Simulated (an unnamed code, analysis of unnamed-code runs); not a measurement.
# The vacancy V_O (F centre) in MgO (Fm-3m) at charge +1

Wanted: the geometry of V_O (F centre) at charge +1 in MgO (Fm-3m), and the states that it brings. We take a cell of 64 host atoms with 1 O taken out.

Calculated with the unnamed code; plane-wave PAW DFT, LDA; relaxation and single points of a defect supercell at fixed charge in a uniform background.

## Step 1: Starting point

The cell holds 63 atoms: 32 Mg and 31 O. Its edges and angles: a = 8.318 Å, b = 8.318 Å, c = 8.318 Å, α = 90.0°, β = 90.0°, γ = 90.0°. It derives from MgO (space group Fm-3m). Nearest the centre at fractional (0.250, 0.500, 0.500): Mg12 at 2.08 Å, Mg27 at 2.08 Å, Mg28 at 2.08 Å, Mg19 at 2.08 Å, Mg25 at 2.08 Å, Mg56 at 2.08 Å, O14 at 2.94 Å, O8 at 2.94 Å. The cell carries charge +1.

As a file:

```xyz
63
Lattice="8.3183 0.0000 0.0000 0.0000 8.3183 0.0000 0.0000 0.0000 8.3183" Properties=species:S:1:pos:R:3 pbc="T T T"
Mg    0.0000    0.0000    0.0000
Mg    0.0000    2.0796    2.0796
Mg    2.0796    0.0000    2.0796
Mg    2.0796    2.0796    0.0000
O     0.0000    0.0000    2.0796
O     0.0000    2.0796    0.0000
O     2.0796    0.0000    0.0000
O     2.0796    2.0796    2.0796
Mg    0.0000    0.0000    4.1592
Mg    0.0000    2.0796    6.2388
Mg    2.0796    0.0000    6.2388
Mg    2.0796    2.0796    4.1592
O     0.0000    0.0000    6.2388
O     0.0000    2.0796    4.1592
O     2.0796    0.0000    4.1592
O     2.0796    2.0796    6.2388
Mg    0.0000    4.1592    0.0000
Mg    0.0000    6.2388    2.0796
Mg    2.0796    4.1592    2.0796
Mg    2.0796    6.2388    0.0000
O     0.0000    4.1592    2.0796
O     0.0000    6.2388    0.0000
O     2.0796    4.1592    0.0000
O     2.0796    6.2388    2.0796
Mg    0.0000    4.1592    4.1592
Mg    0.0000    6.2388    6.2388
Mg    2.0796    4.1592    6.2388
Mg    2.0796    6.2388    4.1592
O     0.0000    4.1592    6.2388
O     0.0000    6.2388    4.1592
O     2.0796    6.2388    6.2388
Mg    4.1592    0.0000    0.0000
Mg    4.1592    2.0796    2.0796
Mg    6.2388    0.0000    2.0796
Mg    6.2388    2.0796    0.0000
O     4.1592    0.0000    2.0796
O     4.1592    2.0796    0.0000
O     6.2388    0.0000    0.0000
O     6.2388    2.0796    2.0796
Mg    4.1592    0.0000    4.1592
Mg    4.1592    2.0796    6.2388
Mg    6.2388    0.0000    6.2388
Mg    6.2388    2.0796    4.1592
O     4.1592    0.0000    6.2388
O     4.1592    2.0796    4.1592
O     6.2388    0.0000    4.1592
O     6.2388    2.0796    6.2388
Mg    4.1592    4.1592    0.0000
Mg    4.1592    6.2388    2.0796
Mg    6.2388    4.1592    2.0796
Mg    6.2388    6.2388    0.0000
O     4.1592    4.1592    2.0796
O     4.1592    6.2388    0.0000
O     6.2388    4.1592    0.0000
O     6.2388    6.2388    2.0796
Mg    4.1592    4.1592    4.1592
Mg    4.1592    6.2388    6.2388
Mg    6.2388    4.1592    6.2388
Mg    6.2388    6.2388    4.1592
O     4.1592    4.1592    6.2388
O     4.1592    6.2388    4.1592
O     6.2388    4.1592    4.1592
O     6.2388    6.2388    6.2388
```

The host's dielectric constants go in as inputs: 3.25 for the electrons alone, 10.37 with the ions, from a response run on this crystal (DFPT, PBEsol) at that run's own cell.

The cell's shortest repeat is 8.3 Å.

The total moment is held at 1 μB.

## Step 2: Relaxing the atoms, LDA

Each atom starts 0.05 Å or so off its site in a random direction: a symmetric start keeps its symmetry, and would miss off-centre moves and Jahn–Teller distortions. Forces are taken at the zone centre alone. The cell holds 1 electron fewer than the neutral one, with a uniform background that keeps it neutral on the whole. The electron count is odd, so at least one spin is unpaired; this run locks the moment at 1 μB.

qp1_M1.relax_smeared/input.yaml reads:

```yaml
crystal:
  lattice:
    - [4.15917207, 0.0, 0.0]
    - [0.0, 4.15917207, 0.0]
    - [0.0, 0.0, 4.15917207]
  atoms:
    - { symbol: Mg, position: [0.0, 0.0, 0.0] }
    - { symbol: Mg, position: [0.0, 0.5, 0.5] }
    - { symbol: Mg, position: [0.5, 0.0, 0.5] }
    - { symbol: Mg, position: [0.5, 0.5, 0.0] }
    - { symbol: O, position: [0.0, 0.0, 0.5] }
    - { symbol: O, position: [0.0, 0.5, 0.0] }
    - { symbol: O, position: [0.5, 0.0, 0.0] }
    - { symbol: O, position: [0.5, 0.5, 0.5] }
  supercell: [2, 2, 2]
  defects: [{ vacancy: 30 }]
total_charge: 1
basis:
  ecutwfc: 420
  xc_grid: 2
hamiltonian:
  xc: lda
kpoints:
  mp_grid: { grid: [1, 1, 1] }
magnetization:
  spin_polarized: true
  initial_magnetization: 1
  spin_locking: { lock_magnetization: hard }
scf:
  occupations: { method: fermi_dirac, width: 0.01 }
  max_iter: 100
output:
  forces: true
  charged_corrections: { epsilon: 3.25, static_epsilon: 10.37 }
relax:
  f_tol: 0.01
  max_steps: 80
  random_displacement: { amplitude: 0.05, seed: 7 }
checkpoint:
  write: "../qp1_M1.relax_smeared.run"
  compress: false
  write_wavefunctions: true
  write_every: 100000
```

Launch:

```
$ dft run input.yaml --threads 4 --pin off --max-ram 7536MiB --backend cpu --events-out ev --progress --plain --runs-dir out
```

Numbers of over 12 decimals in the logs are rounded to 6 here.

The log of the run:

```text
[... repeated set-up lines and file paths are left out, and long positions are rounded to six places ...]
Engine: dft, x86_64-unknown-linux-gnu
Pseudopotentials: kind: paw
Pseudopotential: Mg, paw, valence charge 10, recommended cutoff 420 eV (normal), Mg.paw
Pseudopotential: O, paw, valence charge 6, recommended cutoff 420 eV (normal), O.paw
Functional definition: SPW92
  exchange = slater_x
  correlation = pw_c
Crystal: 63 atoms, lattice volume = 575.587 Å³
Basis set: ecut = 420 eV, 11123 PW (Γ), exchange–correlation on 120×120×120 points (8 copies of the dense FFT grid, shifted against one another)
Bands: 316, of which v1, the nominal top of the filled ones, is band 253 counted from 1 (252 counted from 0)
Symmetry: 1 space group operations
k-points: 1
Non-local potential: Mg, projectors of the file, l = 0: 3, l = 1: 2, l = 2: 1
Non-local potential: O, projectors of the file, l = 0: 2, l = 1: 2, l = 2: 1
PAW form: soft (Blöchl's): semilocal exchange-correlation on the pseudo side does not see the compensation charge
PAW frozen core: Mg, regenerated for the run's functional, and the local potential with it (the file was generated under x = pbe(κ = 0.804, μ = 0.219515), c = pbe(β = 0.066725))
PAW frozen core: O, regenerated for the run's functional, and the local potential with it (the file was generated under x = pbe(κ = 0.804, μ = 0.219515), c = pbe(β = 0.066725))
PAW one-centre angular grid: Mg, 110 points (default); XC on 64 Gauss nodes
PAW one-centre angular grid: O, 110 points (default); XC on 64 Gauss nodes
Initial density: superposition of atomic densities (chi_scale 0.1, normalization cell, long waves kept (reshape's long-wave potential 0.36 eV rms))
Starting moments: Σ|m| = 1 μB on 63 of 63 sites
Initial wavefunctions: pseudopotential atomic-orbital guess
Functional: x = slater, c = lda
SCF iter   1: F=—  HF=-78175.192328 eV  |F-HF|=—  |Δ(HF+E_count)|=         —  Δρ=3.81e-2 (↑3.49e-2 ↓3.81e-2)  dr2=1.64e1  dr2_m=7.96e-2  M=1.000 μB ∫|m|=1.029 μB  β_m=0.30  ethr=3.10e-3  ⟨swp⟩=5.0  Hψ=2512  notcnv=0  defer=47
preconditioner: auto → Resta (q_TF=auto, 2.669 Å⁻¹)  ε∞=3.5  [insulator: Δε(μ)=1.115 eV  Ē_g=15.601 eV  σ=0.010 eV  W_gap=1.00  n_scr=178 (ndim 8)  ℏωp=24.4 eV  f_vac=0.000  D(μ)=0.00/eV (n_scr^D=0)  ε∞_Penn≈3.5]
spin=Collinear: Resta preconditioning applied to the charge; magnetization (m = ρ↑ − ρ↓) channel mixes plain (no charge-response kernel on spin).
SCF iter   2: F=—  HF=-78172.728303 eV  |F-HF|=—  |Δ(HF+E_count)|=    2.46e0  Δρ=2.64e-2 (↑2.42e-2 ↓2.64e-2)  dr2=8.48e0  dr2_m=4.29e-2  M=1.000 μB ∫|m|=1.030 μB  β_m=0.64  ethr=3.10e-3  ⟨swp⟩=2.0  Hψ=737  notcnv=0  defer=115
SCF iter   3: F=—  HF=-78171.284747 eV  |F-HF|=—  |Δ(HF+E_count)|=    1.44e0  Δρ=4.20e-3 (↑4.20e-3 ↓4.18e-3)  dr2=2.67e-1  dr2_m=4.54e-4  M=1.000 μB ∫|m|=1.032 μB  β_m=0.68  ethr=1.68e-3  ⟨swp⟩=2.0  Hψ=964  notcnv=0  defer=118
SCF iter   4: F=—  HF=-78171.265627 eV  |F-HF|=—  |Δ(HF+E_count)|=   1.91e-2  Δρ=1.54e-3 (↑1.45e-3 ↓1.54e-3)  dr2=3.92e-2  dr2_m=5.00e-5  M=1.000 μB ∫|m|=1.032 μB  β_m=0.66  ethr=5.28e-5  ⟨swp⟩=2.0  Hψ=854  notcnv=0  defer=118
SCF iter   5: F=—  HF=-78171.259829 eV  |F-HF|=—  |Δ(HF+E_count)|=   5.80e-3  Δρ=4.46e-4 (↑4.36e-4 ↓4.46e-4)  dr2=2.34e-3  dr2_m=1.42e-5  M=1.000 μB ∫|m|=1.032 μB  β_m=0.80  ethr=7.76e-6  ⟨swp⟩=2.0  Hψ=765  notcnv=0  defer=118
SCF iter   6: F=—  HF=-78171.261759 eV  |F-HF|=—  |Δ(HF+E_count)|=   1.93e-3  Δρ=2.12e-4 (↑2.06e-4 ↓2.12e-4)  dr2=7.17e-4  dr2_m=3.70e-7  M=1.000 μB ∫|m|=1.031 μB  β_m=0.67  ethr=4.64e-7  ⟨swp⟩=2.0  Hψ=818  notcnv=0  defer=118
SCF iter   7: F=—  HF=-78171.261604 eV  |F-HF|=—  |Δ(HF+E_count)|=   1.55e-4  Δρ=2.75e-5 (↑2.63e-5 ↓2.75e-5)  dr2=9.12e-6  dr2_m=7.11e-8  M=1.000 μB ∫|m|=1.031 μB  β_m=0.82  ethr=1.42e-7  ⟨swp⟩=2.0  Hψ=762  notcnv=0  defer=118
SCF iter   8: F=-78171.261610 eV  HF=-78171.261610 eV  |F-HF|=4.63e-7  |Δ(HF+E_count)|=   5.88e-6  Δρ=9.24e-6 (↑8.92e-6 ↓9.24e-6)  dr2=1.21e-6  dr2_m=5.53e-9  M=1.000 μB ∫|m|=1.031 μB  ethr=4.95e-10  ⟨swp⟩=3.5  Hψ=1651  notcnv=0
SCF 1 converged in 8 iterations: F = -78171.261610 eV  dr2 = 1.21e-6
  greatest PAW one-centre occupation: 1.001 electrons in one spin orbital (limit 2), on the Mg atom at site 55 (counted from 0), in its partial waves of l = 1
relax step   1: F+E_penalty+E_count = -78171.26160952 eV  Δ(F+E_penalty+E_count) = +0.000e0 eV  max|allowed force component| = 2.117e0 eV/Å  Δτ_max = 0.0000 Å  (8 SCF iters, dr2 threshold 2.50e-6 eV, accepted)
[... the SCF cycles and remarks between the steps are left out from here to the last step ...]
relax step   2: F+E_penalty+E_count = -78172.39014548 eV  Δ(F+E_penalty+E_count) = -1.129e0 eV  max|allowed force component| = 6.865e-1 eV/Å  Δτ_max = 0.0990 Å  (5 SCF iters, dr2 threshold 1.00e-4 eV, accepted)
relax step   3: F+E_penalty+E_count = -78172.78707156 eV  Δ(F+E_penalty+E_count) = -3.969e-1 eV  max|allowed force component| = 1.166e-2 eV/Å  Δτ_max = 0.0533 Å  (5 SCF iters, dr2 threshold 2.95e-5 eV, accepted)
relax step   4: F+E_penalty+E_count = -78172.78708079 eV  Δ(F+E_penalty+E_count) = -9.227e-6 eV  max|allowed force component| = 1.168e-2 eV/Å  Δτ_max = 0.0000 Å  (4 SCF iters, accepted)
SCF iter   1: F=—  HF=-78172.786156 eV  |F-HF|=—  |Δ(HF+E_count)|=         —  Δρ=6.22e-5 (↑5.68e-5 ↓6.22e-5)  dr2=6.55e-5  dr2_m=1.57e-7  M=1.000 μB ∫|m|=1.025 μB  β_m=0.30  ethr=1.42e-7  ⟨swp⟩=4.5  Hψ=1281  notcnv=0  defer=118
SCF iter   2: F=—  HF=-78172.787214 eV  |F-HF|=—  |Δ(HF+E_count)|=   1.06e-3  Δρ=4.44e-5 (↑4.07e-5 ↓4.44e-5)  dr2=3.34e-5  dr2_m=7.77e-8  M=1.000 μB ∫|m|=1.025 μB  β_m=0.65  ethr=1.30e-8  ⟨swp⟩=1.0  Hψ=728  notcnv=0  defer=118
SCF iter   3: F=—  HF=-78172.787204 eV  |F-HF|=—  |Δ(HF+E_count)|=   1.08e-5  Δρ=9.43e-6 (↑9.07e-6 ↓9.43e-6)  dr2=1.49e-6  dr2_m=6.60e-10  M=1.000 μB ∫|m|=1.025 μB  β_m=0.58  ethr=6.61e-9  ⟨swp⟩=2.0  Hψ=955  notcnv=0  defer=118
SCF iter   4: F=-78172.787203 eV  HF=-78172.787203 eV  |F-HF|=1.97e-8  |Δ(HF+E_count)|=   3.16e-7  Δρ=2.59e-6 (↑2.55e-6 ↓2.59e-6)  dr2=9.46e-8  dr2_m=2.79e-10  M=1.000 μB ∫|m|=1.025 μB  ethr=1.98e-11  ⟨swp⟩=2.0  Hψ=1908  notcnv=0
SCF 5 converged in 4 iterations: F = -78172.787203 eV  dr2 = 9.46e-8
relax step   5: F+E_penalty+E_count = -78172.78720338 eV  Δ(F+E_penalty+E_count) = -1.226e-4 eV  max|allowed force component| = 7.232e-4 eV/Å  Δτ_max = 0.0013 Å  (4 SCF iters, accepted)
NSCF: frozen V_eff on 1 k-points
the band table was solved once a step of the walk had ended and its energy, with any forces and stress, was formed, with the checks that follow a solve (2408 applications of the Hamiltonian). They found nothing against the state; [...]
SCF converged after 4 iterations
Magnetization: 1.0000 μB (253.0000 up, 252.0000 down)
Absolute magnetization: 1.0249 μB (∫|ρ↑−ρ↓|, with the PAW one-centre terms)
Spin contamination: 0.0012 ħ² per cell (⟨S²⟩ above its minimum at these occupations)
Per-site moments (μB) at R_I (Å): [(0.000232509, 0.855633), (2.7522188088657586e-5, 0.857402), (0.00108115, 0.852619), [... 60 left out ...]
Free energy (F): -78172.787203 eV
Harris-Foulkes:  -78172.787203 eV  (|F-HF|=1.97e-8)
Internal energy: -78172.787203 eV  (E = F + TS)
E sigma→0 (E₀):  -78172.787203 eV
Fermi energy:    10.524849 (↑ 11.841101, ↓ 9.531434) eV
--- Per-component energies (eV) ---
  E_band       = -9270.812681
  E_kinetic    = 7996.390912
  E_local      = -51010.514044  (includes V_loc(G=0)·N_el)
  E_nonlocal   = 4608.076258
  E_hartree    = 17671.771415
  E_xc         = -3245.466329
  E_vxc        = -4189.296706  (∫ρ·V_xc dr)
  E_paw        = -13228.085568  (= ΣΔE_a)
  E_vpaw       = -2019.098937  (= ΣTr[D̂ρ^β])
  E_aug_tail   = 0.081671  (compensation charges beyond the density's cutoff)
  E_ewald      = -40972.861423
  E_core_change = 7.819905  (= ΣΔE_core)
  E_smearing   = -0.000000  (= −TS)
  E_closure    = -0.000000  (closes the sum)
  E_deformation_potential = 18.889182  (in the stress; not in F)
  Σ components = -78172.787203   (vs F -78172.787203, Δ=0.00e0)
--- Forces (eV/Å), atoms counted from 1 ---
  atom   1  Mg     0.00000399     0.00001581     0.00005404
  atom   2  Mg    -0.00003478     0.00001750    -0.00004018
  [... 5 atoms left out ...]
  atom   8  O      0.00005567     0.00035640     0.00034606
  [... 3 atoms left out ...]
  atom  12  Mg    -0.00011575     0.00072523     0.00011804
  [... 1 atom left out ...]
  atom  14  O      0.00026402     0.00024416    -0.00003575
  [... 4 atoms left out ...]
  atom  19  Mg    -0.00007211    -0.00000138     0.00061205
  [... 4 atoms left out ...]
  atom  24  O     -0.00005792    -0.00042289     0.00040205
  atom  25  Mg     0.00068457     0.00005377     0.00002798
  [... 1 atom left out ...]
  atom  27  Mg    -0.00014124    -0.00001918    -0.00068606
  atom  28  Mg    -0.00005371    -0.00055193     0.00005116
  [... 2 atoms left out ...]
  atom  31  O      0.00005438    -0.00038629    -0.00045423
  [... 24 atoms left out ...]
  atom  56  Mg    -0.00063693    -0.00005407     0.00010184
  [... 7 atoms left out ...]
  max |Σ_I F_I| component: 1.27e-4 eV/Å
--- Charged-cell corrections in eV (Makov–Payne, q = +1.000 e, ε = 10.370) ---
  F (periodic)     = -78172.787203  (uncorrected; the corrections below are reported, never added to it)
  E_corr1          = +0.236816  (monopole, q²α_M/2εL)
  F Makov-Payne    = -78172.550387  (F + E_corr1; no measured alignment; for a localised charge, not one spread in a band: unchecked)
  no potential alignment in this run, which stands beside a crystal: run the host's input off dft write-host-input, and read the two finished runs by dft place-levels (neither reads a slab, a wire or a sheet, whose cell leaves a vacuum)
--- Band table (eV) ---
  k-point 0 ↑: bands = ["-63.4042", "-63.4021", "-63.4021", "-63.4021", [... 308 left out ...] "20.4185", "20.4185", "20.4185", "20.5432"]
  k-point 0 ↓: bands = ["-63.3944", "-63.3923", "-63.3923", "-63.3923", [... 308 left out ...] "20.4319", "20.4319", "20.4319", "20.6167"]
--- Relaxed structure (5 steps of the walk, 5 accepted, 0 SCFs on fresh bases) ---
  F+E_penalty+E_count = -78172.78720338 eV   max|allowed force component| = 7.232e-4 eV/Å
  atoms:
    - { symbol: Mg, position: [-0.000130, -0.000740, -0.000149] }
    - { symbol: Mg, position: [0.000385, 0.249132, 0.249726] }
    [... 5 atoms left out ...]
    - { symbol: O, position: [0.250510, 0.251808, 0.252400] }
    [... 3 atoms left out ...]
    - { symbol: Mg, position: [0.250512, 0.237856, 0.499850] }
    [... 1 atom left out ...]
    - { symbol: O, position: [0.003061, 0.251809, 0.499852] }
    [... 4 atoms left out ...]
    - { symbol: Mg, position: [0.250511, 0.499258, 0.238449] }
    [... 4 atoms left out ...]
    - { symbol: O, position: [0.250512, 0.746710, 0.252400] }
    - { symbol: Mg, position: [-0.010891, 0.499258, 0.499851] }
    [... 1 atom left out ...]
    - { symbol: Mg, position: [0.250512, 0.499259, 0.761254] }
    - { symbol: Mg, position: [0.250511, 0.760660, 0.499851] }
    [... 2 atoms left out ...]
    - { symbol: O, position: [0.250510, 0.746711, 0.747303] }
    [... 24 atoms left out ...]
    - { symbol: Mg, position: [0.511914, 0.499259, 0.499850] }
    [... 7 atoms left out ...]
```

It took 18 s on 4 threads of Intel Xeon Platinum 8488C (Sapphire Rapids), shared host; peak memory 1.4 GiB; 66 s of CPU time.

The steps of the relaxation:

```
step  energy less that of the first step (eV)  largest force component (eV/Å)
   1                                   0.0000                          2.1165
   2                                  -1.1285                          0.6865
   3                                  -1.5255                          0.0117
   4                                  -1.5255                          0.0117
   5                                  -1.5256                          0.0007
```

The atoms that moved most (Å, from the sites as typed, ahead of the random displacement, the mean shift of all atoms taken out):

```
atom      dx      dy      dz  length
Mg12   0.000  -0.095   0.000   0.095
Mg56   0.095   0.000   0.000   0.095
Mg27   0.000   0.000   0.095   0.095
Mg19   0.000   0.000  -0.095   0.095
Mg25  -0.095   0.000   0.000   0.095
Mg28   0.000   0.095   0.000   0.095
 O14   0.021   0.021   0.000   0.030
 O16   0.000   0.021  -0.021   0.030
```

The largest force component ends at 0.0007 eV/Å, within the tolerance of 0.01 eV/Å. The energy fell by 1.53 eV, counted from the randomly displaced start.

Neighbours of the ideal centre at the end:

```
atom  distance (Å)
Mg28         2.168
Mg25         2.170
Mg27         2.173
Mg19         2.176
Mg56         2.179
Mg12         2.181
 O30         2.904
 O31         2.906
 O29         2.907
 O24         2.908
 O21         2.909
 O61         2.910
 O14         2.912
 O60         2.913
 O16         2.914
 O52         2.915
```

(Part 1 of 2 ends here.)

[Logs are printed without paths, hosts, clocks, repeated set-up lines and the standing remarks that a program may print on its own settings, such as how far it seeks lower states.]

[Hosts, paths, dates, database ids (printed as entryN), source tags and the programs' standing remarks are cut or masked in the printed files.]

[A defect's name tells the site on which it was built; relaxed atoms can leave that site.]

[For some hosts the program warned that the k-mesh of the response run may be too coarse for force constants and the static dielectric constant; such warnings are not shown here.]
